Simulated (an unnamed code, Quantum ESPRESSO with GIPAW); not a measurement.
# From a shielding tensor to span, skew and asymmetry: 19F in SrLiAlF6

A GIPAW calculation (PBEsol, plane-wave PAW, Quantum ESPRESSO with GIPAW in a patched development version; no macroscopic shape term) gives this shielding tensor, in ppm and Cartesian axes, for one F site of SrLiAlF6 (atom 5; bound to AlLiSr; site symmetry 1):

```
    262.47       13.39      -12.35
      9.43      311.77      -51.47
     -9.15      -51.97      296.96
```

The cell is the P-31c form of a database entry, atoms relaxed, static and at 0 K.

To turn shieldings into shifts, lines fitted to measured solids are used. 19F: δ = (90.6 − σ) / 1.258, zero at CFCl3, fitted to 14 measured values, from BaF2, BaLiF3, CdF2, InF3, K3YF6, KF, LiF, MgF2 and NaF and others, with a scatter of 7.1 ppm r.m.s. (CaF2, LaF3 and ScF3 fall off this line, as semilocal functionals put their cations' empty d or f shells too low, and are left out), on σ without the shape term. Kinds of site that fitted badly were split off after the misses were seen, so the scatter is that of the points kept.

**Task.** Find the isotropic shielding, the principal values, span and skew, and the reduced anisotropy and asymmetry, and turn them into shifts.

1. The isotropic value is a third of the trace: (262.47 + 311.77 + 296.96) / 3 = 290.4 ppm.

2. Line positions depend to first order on the symmetric part alone, (σ + σᵀ)/2. The antisymmetric part, at most 2.0 ppm here, drops out. Less the isotropic value, the symmetric part is

```
    -27.93       11.41      -10.75
     11.41       21.37      -51.72
    -10.75      -51.72        6.56
```

3. For this traceless matrix D, let p = tr(D²)/6 = 1187 and q = det(D)/2 = 40080. With φ = arccos(q / p^(3/2)) / 3 = 3.80°, the eigenvalues are 2√p cos(φ + 120°·m): 68.8, -30.4 and -38.3. So σ11 = 252.1, σ22 = 260.0 and σ33 = 359.2 ppm.

4. Span Ω = σ33 − σ11 = 107.1 ppm. Skew κ = 3(σ_iso − σ22)/Ω = 0.85.

5. In the Haeberlen order, zz is the value farthest from σ_iso (359.2), yy the nearest (260.0). The reduced anisotropy is σ_zz − σ_iso = 68.8 ppm and η = (σ_yy − σ_xx)/(σ_zz − σ_iso) = 0.12.

6. On the shift scale δ = (90.6 − σ) / 1.258: δ_iso = -158.9 ppm, δ11 = -128.4, δ22 = -134.7, δ33 = -213.6 ppm. From the shielding alone, a static powder pattern of a rigid site has its edges at δ11 and δ33 and its peak at δ22; dipolar couplings among these abundant spins would blur it. The line's scatter, 7.1 ppm, is the least error to expect on δ_iso. The slope was fitted to isotropic values, so its use on principal values is an assumption.

Wall times in the study that this comes from, which may hold more runs than are used here (PBEsol, SrLiAlF6, 18 atoms, k-mesh 3×3×2, cutoff 55 Ry), all on 4 MPI ranks of Arm Neoverse V1, shared host:

| program | run | wall time |
| --- | --- | --- |
| Quantum ESPRESSO's pw.x | SCF | 68 s |
| Quantum ESPRESSO's gipaw.x | NMR shieldings | 12 min |

Each time is that of one step. Some steps read the files of earlier runs, which need not all be listed here.

[Banner, clock, file and message-heading lines were taken out of the pw.x and gipaw.x logs.]

[Logs are printed without paths, hosts, clocks, repeated set-up lines and the standing remarks that a program may print on its own settings, such as how far it seeks lower states.]

[Hosts, paths, dates, database ids (printed as entryN), source tags and the programs' standing remarks are cut or masked in the printed files.]

[This study's Quantum ESPRESSO runs used a patched development version (8.0dev).]
